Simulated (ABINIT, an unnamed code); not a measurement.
# CaF2 (Fluorite): changed settings of a GW run in ABINIT

A base run on CaF2 (Fluorite), then changed inputs.

Calculated with ABINIT 10.8.3; PBE and many-body steps on it, plane waves.

Report form: the programs' logs are mostly left out.

## 1. The starting structure

Symmetry: Fm-3m, No. 225, cubic system. The conventional cell has a = 5.462 Å, b = 5.462 Å, c = 5.462 Å, α = 90.00°, β = 90.00°, γ = 90.00°. Nearest to Ca lie 8 F at 2.37 Å. Nearest to F lie 4 Ca at 2.37 Å. Farther neighbours and most contacts between anions are not listed.

The cell and positions come from the Crystallography Open Database and are kept as given unless a step says otherwise.

## 2. Screening, 6×6×6 mesh, 161 bands, screening to 212.2 eV

This step: ABINIT 10.8.3; RPA screening on PBE, plane waves, norm-conserving pseudopotentials.

The RPA dielectric matrix is built and inverted for each q.

Contents of run.abi:

```
acell 3*1.0 Angstrom
rprim 
  -0.000000000000 2.731000000000 2.731000000000
  2.731000000000 0.000000000000 2.731000000000
  2.731000000000 2.731000000000 -0.000000000000
ntypat 2
znucl 20 9
natom 3
typat 1 2 2
xred 
  0.000000000000 0.000000000000 0.000000000000
  0.250000000000 0.250000000000 0.250000000000
  0.750000000000 0.750000000000 0.750000000000
pp_dirpath "pseudos"
pseudos "Ca.upf, F.upf"
ecut 36
ngkpt 6 6 6
nshiftk 1
shiftk 0 0 0
kptopt 1
chksymbreak 0
istwfk *1
occopt 1
irdwfk 1
optdriver 3
nband 161
ecuteps 7.8
inclvkb 2
awtr 1
symchi 1
indata_prefix "in"
outdata_prefix "out"
tmpdata_prefix "tmp"
```

Started as:

```bash
$ OMP_NUM_THREADS=1 mpirun -n 4 abinit run.abi > log
```

Wall time 5.5 min (4 MPI ranks of Intel Xeon 6975P-C (Granite Rapids), shared host); peak memory 2 GiB.

Numbers from this step:

```yaml
eps_infinity_with_local_fields_on_this_mesh_along_the_program_s_q_direction: 2.179
the_same_without_local_fields: 2.365
plasma_frequency: 28.50 eV
plane_waves_in_the_screening_matrix: 283
```

Local fields lower ε∞ by 8 %.

## 3. Base

The self-energy is evaluated for the states that the input lists, and the levels follow from it, in one-shot runs by the linearised quasiparticle equation.

This step: G0W0 on PBE, plane waves, norm-conserving pseudopotentials.

Edit run.abi of step 2 so:

```diff
@@ -24,8 +24,17 @@
 irdwfk 1
-optdriver 3
+optdriver 4
 nband 161
+gwcalctyp 0
+ecutsigx 36
+symsigma 1
+nkptgw 2
+kptgw 
+  0.5000000000 0.5000000000 0.0000000000
+  0.0000000000 0.0000000000 0.0000000000
+bdgw 
+  10 14
+  10 15
 ecuteps 7.8
-inclvkb 2
-awtr 1
-symchi 1
+irdscr 1
+ppmodel 1
 indata_prefix "in"
```

Run time: 34 s. Hardware: 4 MPI ranks; peak memory 2 GiB; 2.2 min of CPU time.

This step gave:

```
G0W0 gap on the points computed              : 10.34 eV
starting gap on the mesh                     : 7.332 eV
k of the valence top                         : 0.5, 0.5, 0
k of the conduction bottom                   : 0, 0, 0
Z at the valence top                         : 0.813
Z at the conduction bottom                   : 0.89
least direct G0W0 gap on the computed points : 10.66 eV
```

The gap on the mesh goes from 7.33 eV to 10.34 eV, a correction of +3.01 eV.

## 4. Exchange cutoff

Edit run.abi of step 3 so:

```diff
@@ -27,3 +27,3 @@
 gwcalctyp 0
-ecutsigx 36
+ecutsigx 72
 symsigma 1
```

Elapsed: 34 s, on 4 MPI ranks; peak memory 2.1 GiB.

This step gave:

| Property | Result |
| --- | --- |
| G0W0 gap on the points computed | 10.35 eV |
| starting gap on the mesh | 7.332 eV |
| k of the valence top | 0.5, 0.5, 0 |
| k of the conduction bottom | 0, 0, 0 |
| Z at the valence top | 0.813 |
| Z at the conduction bottom | 0.89 |
| least direct G0W0 gap on the computed points | 10.67 eV |

## 5. Unknown plasmon-pole model

Edit run.abi of step 4 so:

```diff
@@ -27,3 +27,3 @@
 gwcalctyp 0
-ecutsigx 72
+ecutsigx 36
 symsigma 1
@@ -38,3 +38,3 @@
 irdscr 1
-ppmodel 1
+ppmodel 7
 indata_prefix "in"
```

Wall time 2.5 s (4 MPI ranks); peak memory 0.22 GiB.

The run stopped with an error after 2.5 s.

The program's words: Wrong ppm%model: 7

The fault put into this input: unknown plasmon-pole model.

## 6. The runs together

Times are wall times on 4 MPI ranks of Intel Xeon 6975P-C (Granite Rapids), shared host, good to a factor of about two. A run's time includes the screening step that it read.

```tsv
run	mesh	bands	screening cutoff (eV)	DFT gap (eV)	gap on the mesh (eV)	direct (eV)	ε∞ used	time
base	6×6×6	161	212.2	7.332	10.341	10.661	2.18	6 min
exchange cutoff	6×6×6	161	212.2	7.332	10.350	10.670	2.18	6.1 min
```

## 7. Outcome

```
base            : 10.341 eV
exchange cutoff : 10.350 eV
known limits    : not at the basis limit
```

What this shows: Exchange cutoff: +0.009 eV against base (keys changed: ecutsigx). Bands and cutoff are finite, so the gap is not at the basis limit. The miss can reach some tenths of an eV and take either sign; the mesh is an error of its own. In the G0W0 runs levels were corrected at 2 k points alone, so a gap called «on the mesh» is the least over those, and an edge elsewhere would be missed.

[Paths, hosts, dates, memory and timing lines, banners, echoed tables and standing remarks are left out of the program output.]

[Logs are printed without paths, hosts, clocks, repeated set-up lines and the standing remarks that a program may print on its own settings, such as how far it seeks lower states.]

[Runs of the session that timed out or met a known fault of the program may be left out.]

[Hosts, paths, dates, database ids (printed as entryN), source tags and the programs' standing remarks are cut or masked in the printed files.]

[G0W0 gaps are taken among the corrected bands and points alone; a level outside them can change the order at an edge.]

[Where the unnamed code stands beside ABINIT at settings called matched, ABINIT's density can come from a denser mesh and the files from another edition; pairs whose starting gaps differed by over 0.03 eV were left out, so agreement reads better than it is.]
